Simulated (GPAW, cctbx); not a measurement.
## How far are the atoms of MnSe from free atoms?

Question: by how much does bonding change the X-ray structure factors of MnSe, how firmly does DFT give the change, and what does a routine refinement make of it?

**Measured cell.** a = 5.4697 Å at 300 K, by synchrotron X-ray diffraction (“Pressure induced superconductivity in MnSe”, 2021, pmc:8440596).

The structure was built from the rock-salt structure type, with a starting volume within about 10 % of a database entry's, and then relaxed; it need not be the stable form. All numbers below are calculated, apart from the measured values cited.

## 1. Find the equilibrium geometry

The density hangs on the geometry, so cell and atoms are relaxed first, with the symmetry held. The cutoff is set higher than for the density because stress converges slowly with plane waves.

Settings: GPAW 26.7.0, PBE, 570 eV, 5×5×5 k-points, Fermi–Dirac width 0.05 eV, spin-polarised, BFGS to 0.03 eV/Å.

```text
cell
1.0
     0.000000000    2.759441128    2.759441128
     2.759441128    0.000000000    2.759441128
     2.759441128    2.759441128    0.000000000
Mn Se
1 1
Direct
0.000000000 0.000000000 0.000000000
0.500000000 0.500000000 0.500000000
```

```console
$ OMP_NUM_THREADS=1 mpirun -n 4 gpaw python run.py > gpaw.log
```

```text
BFGS:    0      -13.734151        0.580915
BFGS:    1      -13.748003        0.532373
BFGS:    2      -13.769741        0.300245
BFGS:    3      -13.788005        0.099487
BFGS:    4      -13.788949        0.077059
BFGS:    5      -13.789617        0.008424
cell  3.7922 3.7922 3.7922  60.00 60.00 60.00
volume 38.561 A^3, largest force 0.000 eV/A, largest stress 0.07 GPa
```

After 5 steps the volume has changed by -8.2 % and the energy by -0.055 eV; the largest stress left is 0.07 GPa. It took 46 s on 4 cores of Arm Neoverse N1 (shared host), peak memory 0.79 GiB.

Relaxed structure: Fm-3m (no. 225), a = 5.3629 Å, b = 5.3629 Å, c = 5.3629 Å, α = 90.00°, β = 90.00°, γ = 90.00°.

| atom | mult. | x | y | z |
| --- | --- | --- | --- | --- |
| Se1 | 4 | 1/2 | 0 | 0 |
| Mn1 | 4 | 0 | 0 | 0 |

The relaxed a is -2.0 % from the measured value; the calculation has no thermal expansion or zero-point motion.

## 2. The all-electron density

X-rays see the whole electron density, so the PAW density is rebuilt with its core regions. Subtracting spherical free atoms from the same code cancels the cores and leaves the deformation density Δρ, the part due to bonding.

Settings: PBE, 450 eV, 6×6×6 k-points, Fermi–Dirac width 0.05 eV, spin-polarised; primitive cell of 2 atoms.

```console
$ OMP_NUM_THREADS=1 mpirun -n 4 gpaw python run.py > gpaw.log
```

```text
|iter:   1|       0s |  -13.797623 | +0.11 |       |  +4.0041|
|iter:   2|       1s |  -13.766854 | -2.05 | -1.22 |  +4.0246|
|iter:   3|       2s |  -13.768469 | -2.52 | -1.24 |  +4.2715|
...
|iter:   7|       5s |  -13.782528c| -5.80 | -3.20 |  +4.4888|
|iter:   8|       5s |  -13.782524c| -6.08 | -3.52 |  +4.4924|
|iter:   9|       6s |  -13.782524c| -7.52c| -4.45c|  +4.4922|
```

```text
grid (40, 40, 40)  electrons 59.000  moved by bonding 0.328 e
deformation density beyond 0.5 A of the nuclei: max 0.097, min -0.043 e/A^3
atom        x       y       z   Voronoi charge  moment
Se1    0.5000  0.5000  0.5000     -0.142       0.04
Mn2    0.0000  0.0000  0.0000      0.142       4.03
mean inner potential of superposed free atoms 17.859 V
total magnetic moment 4.492 muB
```

Deformation density in a plane through the shortest contact of the Se atom at the origin, in 0.01 e/Å³ (clipped at ±99); x from -1.6 to 4.3 Å, y from 2.4 down to -2.4 Å:

```text
  4   2  -2   9   .  10  -1   1   4   2  -3   .  -3   3   4   0
  2   0  -3  -2   3  -1  -3  -1   2   2   1   0   1   2   1  -1
  0  -1  -1   0   1   0  -1  -1   0   1   4   5   3   1   0  -1
 -1   0   1   3   5   3   1   0  -1  -1   1   2   1  -1  -1   0
 -1   1   2   2   3   2   2   1  -1  -3  -3  -1  -3  -3  -1   1
  0   3   2  -2   .  -3   2   3   0  -3   9   .   7  -3   1   3
  1   5   3   .   .   .   2   5   2   1   .   .   .  -1   2   5
  0   3   2  -2   .  -3   2   3   0  -2   8   .   7  -3   1   3
 -1   1   2   2   3   2   2   1  -1  -3  -2  -1  -3  -3  -1   1
 -1   0   1   3   5   3   1   0  -1  -1   1   2   1  -1  -1   0
  0  -1  -1   0   1   0  -1  -1   0   1   4   5   3   1   0  -1
  2   0  -3  -2   3  -1  -3  -1   2   2   1   0   1   2   1  -1
  4   2  -2   9   .   9  -1   1   4   2  -3   .  -3   3   4   0
```

Atoms in or within 0.15 Å of the plane: Se (0.0, 0.0), Mn (2.7, 0.0) Å. Dots mark points within about 0.45 Å of a nucleus; large values next to them are atomic features.

Se gains most (-0.14 e) and Mn loses most (+0.14 e), as electronegativity suggests. Such charges fall far short of formal ones, since overlapping free atoms already put density on their neighbours. Along the shortest contact from the Se atom at the map's origin, Se–Mn at 2.68 Å, Δρ is +0.04 e/Å³ at the midpoint; the highest value on the line, +0.08, lies at the edge of the range, 0.5 Å from Mn, and is an atomic rather than a bond feature: little piles up between the atoms. Point values carry grid noise of about 0.01 e/Å³. The cell's moment is 4.49 μB; the largest inside an atomic sphere is 4.03 μB. The run needed 9 iterations, 19 s.

## 3. Structure factors

The Fourier components of Δρ, added to those of the free atoms, give the static X-ray structure factors; the Mott–Bethe relation turns them into the Fourier components V of the potential that fast electrons feel.

```text
static structure factors of the conventional cell: F in electrons, V (Mott-Bethe) in volts
   h  k  l      d  |F| table  |F| free   |F| DFT   change   |V| free  |V| DFT  change %
   1  1  1  3.0963    33.178    33.393    33.494    0.102     0.743    0.714     -3.9
   0  2  0  2.6814   188.030   187.840   188.365    0.525    10.290   10.178     -1.1
   0  2  2  1.8961   165.779   165.367   165.383    0.016     7.546    7.544     -0.0
   1  3  1  1.6170    29.918    30.021    29.501   -0.520     0.465    0.505      8.7
   2  2  2  1.5481   150.770   150.404   150.325   -0.080     6.096    6.102      0.1
   0  4  0  1.3407   139.256   138.991   139.433    0.441     5.182    5.158     -0.5
   1  3  3  1.2303    29.081    28.949    28.777   -0.173     0.317    0.325      2.5
   0  4  2  1.1992   129.891   129.708   129.883    0.175     4.542    4.535     -0.2
   2  4  2  1.0947   122.019   121.891   121.960    0.069     4.064    4.061     -0.1
   3  3  3  1.0321    27.708    27.481    27.471   -0.010     0.270    0.270      0.1
   1  5  1  1.0321    27.708    27.481    27.520    0.039     0.270    0.268     -0.5
   0  4  4  0.9480   109.374   109.305   109.342    0.036     3.384    3.383     -0.0
   1  5  3  0.9065    25.859    25.560    25.630    0.070     0.255    0.253     -0.7
```

The largest X-ray change is +0.53 e on 020, 0.3 % of |F|. For electrons V goes as (Z − F)/g², so a change of F counts against Z − F, which is small at low angle and wherever the atoms' terms cancel: |V| of 131 moves by +8.7 % (0.47 to 0.51 V) against -1.7 % in |F|. The last three rows change by 0.07 e or less, against 0.53 e at the top: the effect is concentrated at low angle. The tabulated Hartree–Fock atoms differ from the free DFT atoms by up to 0.41 e, so the choice of reference atom matters too.

## 4. Which functional?

The same geometry is run with other functionals, to see whether the bonding signal is larger than the spread between approximations. Free atoms are LDA for LDA and PBE otherwise; meta-GGAs and hybrids keep PBE cores. Any other changed setting is in the row's label.

```
                    run  ΔF 020 (e)  ΔF 131 (e)  ΔF 040 (e)  q(Se) (e)  moved (e)   time
                    PBE      +0.525      -0.520      +0.441     -0.142      0.328   19 s
                    LDA      +0.502      -0.480      +0.416     -0.117      0.306   12 s
                   RPBE      +0.542      -0.567      +0.470     -0.164      0.363   13 s
                 r2SCAN      +0.716      -0.723      +0.523     -0.257      0.459   27 s
              PBE 4×4×4      +0.550      -0.517      +0.431     -0.140      0.333  9.9 s
             PBE 300 eV      +0.518      -0.521      +0.452     -0.141      0.321  8.9 s
             PBE 650 eV      +0.525      -0.520      +0.442     -0.142      0.329   17 s
              PBE 3×3×3      +0.603      -0.549      +0.436     -0.153      0.352  9.9 s
PBE width 1.2 (unsound)      +0.520      -0.351      +0.306     -0.020      0.270   14 s
```

At the base's settings ΔF(020) spans +0.502 to +0.716 e, a spread of 41 % of the PBE value; over the three listed reflections the spread is at most 47 %, so the sign holds and the size hangs on the functional. HSE06 4×4×4 gave no result (timeout). The run marked unsound (smearing far too wide) misses ΔF(020) by 0.005 e. Times are from shared hosts.

## 5. What a spherical-atom refinement makes of it

Routine crystallography fits spherical atoms. To see the bias, intensities are simulated from tabulated atoms plus the DFT change ΔF, so that bonding alone can misfit (1290 reflections of the full sphere, merged to the counts below, to 0.5 Å, 1 % proportional noise plus counting noise, assumed isotropic U as listed, Δρ smeared by the mean U) and refined with cctbx over different ranges.

| range | data | R1 | GooF | U Se1 (true 0.0045) | U Mn1 (true 0.005) | largest shift (Å) | Δρ max, min (e/Å³) |
| --- | --- | --- | --- | --- | --- | --- | --- |
| all data | 53 | 0.0020 | 1.40 | 0.0045 | 0.0050 | 0.0000 | 0.10, -0.11 |
| low resolution, d > 0.84 | 16 | 0.0021 | 2.10 | 0.0044 | 0.0049 | 0.0000 | 0.09, -0.06 |
| high order, d < 0.75 | 32 | 0.0021 | 0.92 | 0.0045 | 0.0050 | 0.0000 | 0.07, -0.09 |
| occupancies free, d > 0.7 | 23 | 0.0018 | 1.54 | 0.0044 | 0.0052 | 0.0000 | 0.04, -0.06 |

With all data GooF is 1.40, so the misfit of spherical atoms stands above the noise; the top residual peak lies 0.00 Å from Mn and 2.68 Å from Se, on the atom. No U is off by more than 3 s.u. at low resolution. Symmetry fixes every coordinate, so the shifts are zero by construction. With Se1 held at 1 and the scale free, the other occupancies refine to Mn1 1.006(0.002), on sites that are all full: they absorb part of the misfit, and only ratios to the fixed site mean anything.

## 6. Answer

Bonding moves 0.33 e in the primitive cell of MnSe and changes the structure factors of the conventional cell in the table above by at most 0.53 e (020, 0.3 %), and among reflections above 2 % of the strongest by up to 1.7 % (131). The shortest bond, Se–Mn, has Δρ = +0.04 e/Å³ at its midpoint. At the base's settings ΔF(020) spans +0.502 to +0.716 e, a spread of 41 % of the PBE value; over the three listed reflections the spread is at most 47 %, so the sign holds and the size hangs on the functional. With all data GooF is 1.40, so the misfit of spherical atoms stands above the noise. Limits: static density, frozen cores, no spin–orbit coupling; a ferromagnetic start is the only order tried, and the real ground state may be antiferromagnetic or insulating.

[Outputs are excerpts: Python notices, other lines and further rows are left out; steps that failed or that the build refused (PBEsol, TPSS) are not shown.]

[Logs are printed without paths, hosts, clocks, repeated set-up lines and the standing remarks that a program may print on its own settings, such as how far it seeks lower states.]
